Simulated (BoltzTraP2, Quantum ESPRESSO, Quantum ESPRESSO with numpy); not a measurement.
## AgBr: |S| of electrons against n = N_ionised, fitted and tested on a withheld row

The database entry behind the starting cell differs from later determinations by our own check (about 0.6 % short of the room-temperature cell), so it need not match the best structure at ambient conditions.

System: AgBr, 1 Ag and 1 Br in the cell, space group Fm-3m. Cell as run: a = 4.059, b = 4.059, c = 4.059 Å, angles 60.0, 60.0, 60.0°, 2 atoms. From the study “What limits the mobility in AgBr”.

Method: DFT LDA, scalar-relativistic, plane waves, PseudoDojo norm-conserving pseudopotentials (Quantum ESPRESSO 7.5). Settings shared by all rows: cutoff 86 Ry, fixed occupations. The relaxation-time mobilities include in-scattering, computed again from the inputs after a first pass without it. The continuum model cannot tell whether a carrier traps itself on a few atoms, as holes do in many halides and oxides. Two models stand side by side: the polaron model dresses the carrier and counts polar modes alone, while the relaxation-time model keeps the bare mass and adds acoustic and impurity scattering, so their mobilities need not agree. Hellwarth's formula also reads low where kT is well under the phonon energy, by about 3kT/2ħω. These are closed-form models on parabolic, isotropic bands, good for trends.

Parabolic valleys; elastic rates added, polar scattering with in-scattering (Rode's ladder).

The table, with one value held back:

| n = N_ionised (cm⁻³) | \|S\| of electrons (μV/K) |
| --- | --- |
| 1.000e15 | 887 |
| 1.000e16 | 689 |
| 1.000e17 | ? |
| 1.000e18 | 300 |
| 1.000e19 | 126 |
| 1.000e20 | 32 |

What |S| of electrons should the row at n = N_ionised = 1.000e17 cm⁻³ hold? Fit a suitable law to the other rows.

**Law.** For a non-degenerate semiconductor the Seebeck coefficient moves by (k/e) ln 10 = 198 μV/K for each decade of carriers, a straight line in log10 n. Only rows with |S| over 200 μV/K (a picked bound, near the onset of degeneracy) and past any maximum of |S| are used. In symbols, S = c0 + c1 log10 n, with |S| of electrons in μV/K.

**Fit.** Least squares on 3 rows: the means are 16.3333 for log10 n and 625.333 for the value; the sums about the means are Sxx = 4.66667 and Sxy = -912.333. So c1 = Sxy/Sxx = -195.5 and c0 = 625.333 − c1 × 16.3333 = 3818.5.

| n = N_ionised (cm⁻³) | log10 n | computed | fit | computed − fit |
| --- | --- | --- | --- | --- |
| 1.000e15 | 15 | 887 | 886.0 | 1.0 |
| 1.000e16 | 16 | 689 | 690.5 | -1.5 |
| 1.000e18 | 18 | 300 | 299.5 | 0.5 |

The slope is -196 μV/K a decade, 99 % of the non-degenerate 198.

**Prediction.** At n = N_ionised = 1.000e17 cm⁻³, log10 n = 17, so the law predicts 495.0 μV/K. The computed value is 492 μV/K, 3.0 below the prediction (0.6 % of it). The row lies between fitted rows, so this is an interpolation.

Measured cost of this study's runs, whether or not they are used above (LDA, AgBr, 2 atoms), on shared hosts:

| program | run | k-mesh | cutoff | dense mesh | hardware | runs | wall time |
| --- | --- | --- | --- | --- | --- | --- | --- |
| Quantum ESPRESSO's pw.x | SCF | 6×6×6 | 86 Ry | – | 8 MPI ranks of Arm Neoverse N1 | 1 | 5.5 s |
| Quantum ESPRESSO's pw.x | SCF | 10×10×10 | 86 Ry | – | 8 MPI ranks of Arm Neoverse N1 | 1 | 18 s |
| Quantum ESPRESSO's pw.x | states at fixed density | 20×20×20 | 86 Ry | 20×20×20 | 8 MPI ranks of Arm Neoverse N1 | 1 | 51 s |
| Quantum ESPRESSO's pw.x | bands at fixed density | – | 86 Ry | – | 8 MPI ranks of Arm Neoverse N1 | 7 | 2.1 to 31 s each |
| BoltzTraP2 | BoltzTraP2 interpolation and integration | – | – | 20×20×20 | 8 threads of Arm Neoverse N1 | 1 | 7.8 s |
| Quantum ESPRESSO's pw.x | SCF | 8×8×8 | 86 Ry | – | 8 MPI ranks of Arm Neoverse N1 | 6 | 11 to 25 s each |
| Quantum ESPRESSO's ph.x | phonons by linear response | 10×10×10 | 86 Ry | – | 8 MPI ranks of Arm Neoverse N1 | 1 | 8.3 min |
| Quantum ESPRESSO's dynmat.x | zone-centre modes, IR and Raman | 10×10×10 | 86 Ry | – | 1 thread of Arm Neoverse N1 | 2 | 0.49 to 0.5 s each |

Each time is that of one step. Some steps read the files of earlier runs, which need not all be listed here.

[Hosts, paths, dates, database ids (printed as entryN), source tags and the programs' standing remarks are cut or masked in the printed files.]
